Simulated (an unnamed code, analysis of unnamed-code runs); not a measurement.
**SiC (P6_3mc): V_Si (Si site 1), q = 0**

One charge state (0) of a vacancy in SiC (P6_3mc), run in a cell of 256 host atoms with 1 Si taken out.

Calculated with the unnamed code; plane-wave PAW DFT, PBE; relaxation and single points of a defect supercell.

**1. The structure**

The cell holds 255 atoms: 127 Si and 128 C. Cell: a = 12.377 Å, b = 12.377 Å, c = 20.258 Å, α = 90.0°, β = 90.0°, γ = 120.0°. It derives from SiC (space group P6_3mc). Nearest the centre at fractional (0.500, 0.500, 0.500): C104 at 1.89 Å, C167 at 1.89 Å, C88 at 1.89 Å, C172 at 1.90 Å, Si243 at 3.09 Å, Si100 at 3.09 Å, Si179 at 3.09 Å, Si84 at 3.09 Å.

Known beforehand: the electronic dielectric constant, (7.02, 7.02, 7.32), and the static one, (10.34, 10.34, 11.03), computed on the host (DFPT, PBE).

The cell's shortest repeat is 12.4 Å.

Spin is on, and the cell's moment is fixed at 2 μB.

**2. Relaxation, PBE**

Random displacements of about 0.05 Å break the site symmetry at the start, so that the relaxation can reach a distorted minimum if there is one. Forces are taken at the zone centre alone. The moment is locked at 2 μB to get this spin state; other moments, where tried, are runs of their own.

Input file q0_M2.relax_smeared/input.yaml:

```yaml
crystal:
  lattice:
    - [12.3765506, 1.2e-07, 0.0]
    - [-6.1882754, 10.71840718, 0.0]
    - [0.0, 0.0, 20.25839742]
  atoms:
    - { symbol: Si, position: [0.0, 0.0, 0.24992429] }
    - { symbol: Si, position: [0.08333333, 0.16666667, 0.1249519] }
[... 5 atom lines left out ...]
    - { symbol: C, position: [0.16666667, 0.08333333, 0.46897211] }
[... 10 atom lines left out ...]
    - { symbol: Si, position: [0.16666667, 0.33333333, 0.3749519] }
[... 4 atom lines left out ...]
    - { symbol: C, position: [0.16666667, 0.33333333, 0.46897211] }
[... 15 atom lines left out ...]
    - { symbol: C, position: [0.16666667, 0.58333333, 0.46897211] }
[... 31 atom lines left out ...]
    - { symbol: C, position: [0.41666667, 0.08333333, 0.46897211] }
[... 1 atom line left out ...]
    - { symbol: Si, position: [0.33333333, 0.16666667, 0.6249519] }
[... 8 atom lines left out ...]
    - { symbol: Si, position: [0.41666667, 0.33333333, 0.3749519] }
    - { symbol: Si, position: [0.25, 0.25, 0.49992429] }
[... 1 atom line left out ...]
    - { symbol: C, position: [0.25, 0.25, 0.34365169] }
[... 1 atom line left out ...]
    - { symbol: C, position: [0.41666667, 0.33333333, 0.46897211] }
[... 1 atom line left out ...]
    - { symbol: Si, position: [0.33333333, 0.41666667, 0.6249519] }
[... 2 atom lines left out ...]
    - { symbol: C, position: [0.25, 0.25, 0.59365169] }
[... 5 atom lines left out ...]
    - { symbol: Si, position: [0.41666667, 0.58333333, 0.3749519] }
    - { symbol: Si, position: [0.25, 0.5, 0.49992429] }
[... 1 atom line left out ...]
    - { symbol: C, position: [0.25, 0.5, 0.34365169] }
[... 1 atom line left out ...]
    - { symbol: C, position: [0.41666667, 0.58333333, 0.46897211] }
[... 1 atom line left out ...]
    - { symbol: Si, position: [0.33333333, 0.66666667, 0.6249519] }
[... 2 atom lines left out ...]
    - { symbol: C, position: [0.25, 0.5, 0.59365169] }
[... 10 atom lines left out ...]
    - { symbol: C, position: [0.41666667, 0.83333333, 0.46897211] }
[... 26 atom lines left out ...]
    - { symbol: Si, position: [0.66666667, 0.33333333, 0.3749519] }
    - { symbol: Si, position: [0.5, 0.25, 0.49992429] }
[... 1 atom line left out ...]
    - { symbol: C, position: [0.5, 0.25, 0.34365169] }
[... 1 atom line left out ...]
    - { symbol: C, position: [0.66666667, 0.33333333, 0.46897211] }
[... 1 atom line left out ...]
    - { symbol: Si, position: [0.58333333, 0.41666667, 0.6249519] }
[... 2 atom lines left out ...]
    - { symbol: C, position: [0.5, 0.25, 0.59365169] }
[... 1 atom line left out ...]
    - { symbol: C, position: [0.58333333, 0.41666667, 0.71897211] }
[... 3 atom lines left out ...]
    - { symbol: Si, position: [0.66666667, 0.58333333, 0.3749519] }
[... 1 atom line left out ...]
    - { symbol: C, position: [0.5, 0.5, 0.34365169] }
[... 1 atom line left out ...]
    - { symbol: C, position: [0.66666667, 0.58333333, 0.46897211] }
[... 1 atom line left out ...]
    - { symbol: Si, position: [0.58333333, 0.66666667, 0.6249519] }
[... 2 atom lines left out ...]
    - { symbol: C, position: [0.5, 0.5, 0.59365169] }
[... 5 atom lines left out ...]
    - { symbol: Si, position: [0.66666667, 0.83333333, 0.3749519] }
    - { symbol: Si, position: [0.5, 0.75, 0.49992429] }
[... 1 atom line left out ...]
    - { symbol: C, position: [0.5, 0.75, 0.34365169] }
[... 1 atom line left out ...]
    - { symbol: C, position: [0.66666667, 0.83333333, 0.46897211] }
[... 4 atom lines left out ...]
    - { symbol: C, position: [0.5, 0.75, 0.59365169] }
[... 38 atom lines left out ...]
    - { symbol: Si, position: [0.75, 0.5, 0.49992429] }
[... 1 atom line left out ...]
    - { symbol: C, position: [0.75, 0.5, 0.34365169] }
[... 1 atom line left out ...]
    - { symbol: C, position: [0.91666667, 0.58333333, 0.46897211] }
[... 1 atom line left out ...]
    - { symbol: Si, position: [0.83333333, 0.66666667, 0.6249519] }
[... 2 atom lines left out ...]
    - { symbol: C, position: [0.75, 0.5, 0.59365169] }
[... 6 atom lines left out ...]
    - { symbol: Si, position: [0.75, 0.75, 0.49992429] }
[... 1 atom line left out ...]
    - { symbol: C, position: [0.75, 0.75, 0.34365169] }
[... 1 atom line left out ...]
    - { symbol: C, position: [0.91666667, 0.83333333, 0.46897211] }
[... 4 atom lines left out ...]
    - { symbol: C, position: [0.75, 0.75, 0.59365169] }
[... 2 atom lines left out ...]
    - { symbol: C, position: [0.91666667, 0.83333333, 0.96897211] }
  host:
    repeats: [4, 4, 2]
    atoms:
      - { symbol: Si, position: [0.0, 0.0, 0.49984858] }
      - { symbol: Si, position: [0.33333333, 0.66666667, 0.24990381] }
      # ... 6 more atoms of the perfect host
basis:
  ecutwfc: 420
  xc_grid: 2
hamiltonian:
  xc: pbe
kpoints:
  mp_grid: { grid: [1, 1, 1] }
magnetization:
  spin_polarized: true
  initial_magnetization: 2
  spin_locking: { lock_magnetization: hard }
scf:
  occupations: { method: fermi_dirac, width: 0.01 }
  max_iter: 80
output:
  forces: true
  charged_corrections:
    epsilon: [7.02, 7.02, 7.32]
    static_epsilon: [10.34, 10.34, 11.03]
    defect_position: [0.5, 0.5, 0.499924]
relax:
  f_tol: 0.01
  max_steps: 80
  random_displacement: { amplitude: 0.05, seed: 1972 }
checkpoint:
  write: "../q0_M2.relax_smeared.run"
  compress: false
  write_wavefunctions: true
  write_every: 100000
```

Run with:

```sh
$ dft run input.yaml --threads 12 --pin off --max-ram 56524MiB --backend cuda --events-out ev --progress --plain --runs-dir out --max-vram 78GiB
```

Numbers of over 12 decimals in the logs are rounded to 6 here.

The log of the run:

```text
Engine: dft, aarch64-unknown-linux-gnu
[...]
Pseudopotential: Si, paw, valence charge 4, recommended cutoff 420 eV (normal), Si.paw
Pseudopotential: C, paw, valence charge 4, recommended cutoff 420 eV (normal), C.paw
Functional definition: PBE
[...]
Crystal: 255 atoms, lattice volume = 2687.416 Å³
Basis set: ecut = 420 eV, 52633 PW (Γ), exchange–correlation on 180×180×288 points (8 copies of the dense FFT grid, shifted against one another)
Bands: 766, of which v1, the nominal top of the filled ones, is band 510 counted from 1 (509 counted from 0)
[...]
k-points: 1
[...]
Functional: x = pbe(κ = 0.804, μ = 0.219515), c = pbe(β = 0.066725)
[...]
SCF iter   1: F=—  HF=-112904.420095 eV  |F-HF|=—  |Δ(HF+E_count)|=         —  Δρ=5.78e-3 (↑5.32e-3 ↓5.78e-3)  dr2=3.84e0  dr2_m=9.22e-2  M=2.000 μB ∫|m|=2.837 μB  β_m=0.30  ethr=3.73e-4  ⟨swp⟩=1.0  H [...]
preconditioner: auto → Resta (q_TF=auto, 2.322 Å⁻¹)  ε∞=4.8  [insulator: Δε(μ)=0.314 eV  Ē_g=11.788 eV  σ=0.010 eV  W_gap=1.00  n_scr=572 (ndim 8)  ℏωp=22.9 eV  f_vac=0.000  D(μ)=0.00/eV (n_scr^D=0)   [...]
spin=Collinear: Resta preconditioning applied to the charge; magnetization (m = ρ↑ − ρ↓) channel mixes plain (no charge-response kernel on spin).
SCF iter   2: F=—  HF=-112903.855834 eV  |F-HF|=—  |Δ(HF+E_count)|=   5.64e-1  Δρ=3.90e-3 (↑3.63e-3 ↓3.90e-3)  dr2=1.61e0  dr2_m=4.79e-2  M=2.000 μB ∫|m|=2.857 μB  β_m=0.58  ethr=3.73e-4  ⟨swp⟩=2.5  H [...]
[...]
SCF 2 converged in 8 iterations: F = -112903.477971 eV  dr2 = 4.77e-6
[...]
SCF 5 converged in 11 iterations: F = -112905.473674 eV  dr2 = 1.11e-9
[...]
SCF 7 converged in 2 iterations: F = -112905.474678 eV  dr2 = 3.81e-9
[...]
SCF converged after 2 iterations
[...]
```

The job ended after 18 s (1 × NVIDIA GB200 with 12 threads of Arm Neoverse V2, shared host; peak memory 3.3 GiB; 50 s of CPU time).

Relaxation path:

| step | energy less that of the first step (eV) | largest force component (eV/Å) |
| --- | --- | --- |
| 1 | 0.0000 | 2.4415 |
| 3 | -8.3947 | 0.2436 |
| 5 | -8.4105 | 0.0490 |
| 7 | -8.4115 | 0.0046 |

The atoms that moved most (Å, from the sites as typed, ahead of the random displacement, the mean shift of all atoms taken out):

| atom | dx | dy | dz | length |
| --- | --- | --- | --- | --- |
| C172 | 0.006 | 0.003 | 0.227 | 0.227 |
| C88 | 0.006 | -0.198 | -0.071 | 0.210 |
| C104 | -0.167 | 0.104 | -0.071 | 0.209 |
| C167 | 0.157 | 0.091 | -0.056 | 0.190 |
| Si227 | -0.007 | -0.030 | 0.023 | 0.038 |
| Si243 | -0.029 | 0.009 | 0.022 | 0.038 |
| C159 | 0.012 | -0.007 | 0.021 | 0.025 |
| C174 | 0.000 | 0.013 | 0.021 | 0.025 |

The largest force component ends at 0.0046 eV/Å, within the tolerance of 0.01 eV/Å. The energy fell by 8.41 eV, counted from the randomly displaced start.

Neighbours of the ideal centre at the end:

| atom | distance (Å) |
| --- | --- |
| C167 | 2.084 |
| C88 | 2.101 |
| C104 | 2.103 |
| C172 | 2.127 |
| Si84 | 3.085 |
| Si100 | 3.086 |
| Si227 | 3.087 |
| Si243 | 3.089 |
| Si148 | 3.098 |
| Si179 | 3.101 |
| Si90 | 3.106 |
| Si163 | 3.110 |
| Si83 | 3.110 |
| Si99 | 3.112 |
| Si154 | 3.113 |
| Si169 | 3.115 |

**3. Single point**

Defect states can disperse in a cell of this size, so the energy is taken again at a 2×2×2 shifted mesh, on the relaxed structure. This run also reports how far each state near the gap is spread, and the spin density at the nuclei.

The sampling is now a 2×2×2 shifted mesh.

Input file q0_M2.point/input.yaml:

```yaml
crystal:
  checkpoint: "../q0_M2.relax_smeared.run"
  host: checkpoint
basis:
  ecutwfc: 420
  xc_grid: 2
hamiltonian:
  xc: pbe
kpoints:
  mp_grid: { grid: [2, 2, 2], shift: [0.5, 0.5, 0.5] }
magnetization:
  spin_polarized: true
  initial_magnetization: 2
  spin_locking: { lock_magnetization: hard }
scf:
  occupations: { method: fermi_dirac, width: 0.01 }
  max_iter: 80
output:
  forces: true
  eigenvalues: true
  charged_corrections:
    epsilon: [7.02, 7.02, 7.32]
    static_epsilon: [10.34, 10.34, 11.03]
    defect_position: [0.5, 0.5, 0.499924]
  eigenstates: { localisation: true }
  populations: true
  efg: {}
  band_densities: [{ bands: [v1, v1] }, { bands: [c1, c1] }]
  write_density: true
  write_potential: true
  volumetric_format: npy
checkpoint:
  read: "../q0_M2.relax_smeared.run"
  write: "../q0_M2.point.run"
  compress: false
  write_wavefunctions: false
  write_every: 100000
```

The log of the run:

```text
crystal.checkpoint: the structure is that of <dir>, a `relax` run, at its step 7: its result, under pbe at a charge of 0 e; 255 atoms read, 0 with a starting moment; crystal.structure_sha256 for this  [...]
[...]
Crystal: 255 atoms, lattice volume = 2687.416 Å³
Basis set: ecut = 420 eV, 52633 PW (Γ), exchange–correlation on 180×180×288 points (8 copies of the dense FFT grid, shifted against one another)
Bands: 766, of which v1, the nominal top of the filled ones, is band 510 counted from 1 (509 counted from 0)
[...]
SCF iter   2: F=—  HF=-112913.185138 eV  |F-HF|=—  |Δ(HF+E_count)|=   2.89e-2  Δρ=8.13e-4 (↑7.90e-4 ↓8.13e-4)  dr2=5.79e-2  dr2_m=1.77e-3  M=2.000 μB ∫|m|=3.046 μB  β_m=0.48  ethr=1.76e-5  ⟨swp⟩=2.0   [...]
[...]
SCF iter   5: F=—  HF=-112913.178794 eV  |F-HF|=—  |Δ(HF+E_count)|=   7.67e-3  Δρ=8.25e-5 (↑8.25e-5 ↓7.63e-5)  dr2=6.55e-5  dr2_m=1.42e-4  M=2.000 μB ∫|m|=3.174 μB  β_m=0.85  ethr=1.43e-7  ⟨swp⟩=3.0   [...]
SCF iter   6: F=—  HF=-112913.178701 eV  |F-HF|=—  |Δ(HF+E_count)|=   9.37e-5  Δρ=3.80e-5 (↑3.30e-5 ↓3.80e-5)  dr2=6.60e-5  dr2_m=2.43e-5  M=2.000 μB ∫|m|=3.206 μB  β_m=0.91  ethr=6.43e-9  ⟨swp⟩=3.0   [...]
[...]
SCF 1 converged in 10 iterations: F = -112913.178767 eV  dr2 = 1.65e-8
[...]
SCF converged after 10 iterations
[...]
spilling = 0.009736 (of n_electrons = 1020.000000)
--- Band densities, each state counted as filled ---
[...]
```

It took 54 s on 1 × NVIDIA GB200 with 12 threads; peak memory 9.7 GiB.

Under PBE at a 2×2×2 shifted mesh the largest force component on this structure is 0.16 eV/Å, so it isn't at rest in these settings.

States next to the filling edge at the first k-point, on the run's own zero (eigenstates.tsv). The participation number counts the atoms that a state is spread over, of 255; bands count from 0.

| spin | band | energy (eV) | occupation | participation | largest share on | share |
| --- | --- | --- | --- | --- | --- | --- |
| down | 503 | 8.879 | 1.00 | 75.3 | C167 | 0.08 |
| down | 504 | 8.895 | 1.00 | 169.4 | C167 | 0.02 |
| down | 505 | 8.924 | 1.00 | 149.0 | C167 | 0.03 |
| down | 506 | 8.949 | 1.00 | 175.3 | C167 | 0.02 |
| down | 507 | 9.038 | 1.00 | 185.4 | C8 | 0.01 |
| down | 508 | 9.072 | 1.00 | 187.8 | C119 | 0.01 |
| down | 509 | 9.787 | 0.00 | 11.1 | C88 | 0.18 |
| down | 510 | 10.403 | 0.00 | 7.8 | C172 | 0.28 |
| down | 511 | 10.510 | 0.00 | 7.6 | C104 | 0.28 |
| down | 512 | 12.060 | 0.00 | 229.6 | Si186 | 0.01 |
| down | 513 | 12.082 | 0.00 | 228.4 | Si114 | 0.01 |
| up | 505 | 8.904 | 1.00 | 165.4 | C119 | 0.02 |
| up | 506 | 8.932 | 1.00 | 171.8 | C39 | 0.01 |
| up | 507 | 9.011 | 1.00 | 170.9 | C104 | 0.02 |
| up | 508 | 9.054 | 1.00 | 176.8 | C88 | 0.01 |
| up | 509 | 9.275 | 1.00 | 13.2 | C88 | 0.20 |
| up | 510 | 9.416 | 1.00 | 12.5 | C104 | 0.18 |
| up | 511 | 9.918 | 0.00 | 4.0 | C167 | 0.49 |
| up | 512 | 12.057 | 0.00 | 228.6 | Si186 | 0.01 |
| up | 513 | 12.076 | 0.00 | 228.2 | Si114 | 0.01 |
| up | 514 | 12.212 | 0.00 | 244.6 | Si9 | 0.01 |
| up | 515 | 12.240 | 0.00 | 154.3 | Si241 | 0.01 |

Under PBE at the first k-point of a 2×2×2 shifted mesh, the highest filled state is spin up, spread over 12 of 255 atoms, and the lowest empty one, 0.37 eV above it, is spin down, spread over 11 of 255 atoms.

The largest moments in the atoms' spheres: C172 0.34, C88 0.34, C104 0.34, C167 -0.20, C72 0.03, C120 0.03 μB.

Isotropic hyperfine couplings from the contact spin densities (Fermi contact term with core polarisation, no dipolar part), the largest:

| atom | isotope | distance from the centre (Å) | contact spin density (e/Å³) | A (MHz) |
| --- | --- | --- | --- | --- |
| C172 | 13C | 2.13 | 0.529 | 44.0 |
| C88 | 13C | 2.10 | 0.507 | 42.2 |
| C104 | 13C | 2.10 | 0.502 | 41.8 |
| C167 | 13C | 2.08 | -0.210 | -17.5 |
| Si84 | 29Si | 3.08 | -0.190 | 12.5 |
| Si100 | 29Si | 3.09 | -0.188 | 12.4 |
| Si90 | 29Si | 3.11 | -0.179 | 11.8 |
| Si83 | 29Si | 3.11 | -0.168 | 11.1 |
| Si154 | 29Si | 3.11 | -0.168 | 11.1 |
| Si169 | 29Si | 3.12 | -0.168 | 11.1 |

**4. Results**

| Item | Value |
| --- | --- |
| charge | 0 |
| total moment | 2.00 μB, locked in the input |
| energy gained in the first finished relaxation of this state as set up | 8.41 eV, from the randomly displaced start |
| largest displacement from the ideal sites | 0.23 Å |
| atoms nearest to the centre | C 2.08, C 2.10, C 2.10, C 2.13, Si 3.08, Si 3.09, Si 3.09, Si 3.09, Si 3.10, Si 3.10, Si 3.11, Si 3.11, Si 3.11, Si 3.11 Å |
| highest filled state at the first k-point | spin up, spread over 12 of 255 atoms |
| lowest empty state at the first k-point | 0.37 eV above it, spin down, spread over 11 of 255 atoms |

What this shows: At charge 0 the cell relaxes by 8.41 eV from its start (a figure that depends in part on that start) in its first finished relaxation; after the last one (PBE) atoms stand up to 0.23 Å from the ideal sites; at the first k-point the highest filled state is spread over 12 of 255 atoms and the lowest empty one lies 0.37 eV above it. place-levels (PBE) holds charge 0 at 2 μB, and puts (0/−1) at 0.60 eV above the valence top, with a gap of 2.23 eV. The energy fell by 8.411 eV from the randomly displaced start; against the sites as typed, C172 ends farthest off, by 0.23 Å, once the mean shift is taken out. Limits: PBE makes the gap too small and tends to spread out bound carriers; force components of up to 0.16 eV/Å remain in a run at the final settings.

[Logs are printed without paths, hosts, clocks, repeated set-up lines and the standing remarks that a program may print on its own settings, such as how far it seeks lower states.]

[Hosts, paths, dates, database ids (printed as entryN), source tags and the programs' standing remarks are cut or masked in the printed files.]

[A defect's name tells the site on which it was built; relaxed atoms can leave that site.]

[For some hosts the program warned that the k-mesh of the response run may be too coarse for force constants and the static dielectric constant; such warnings are not shown here.]
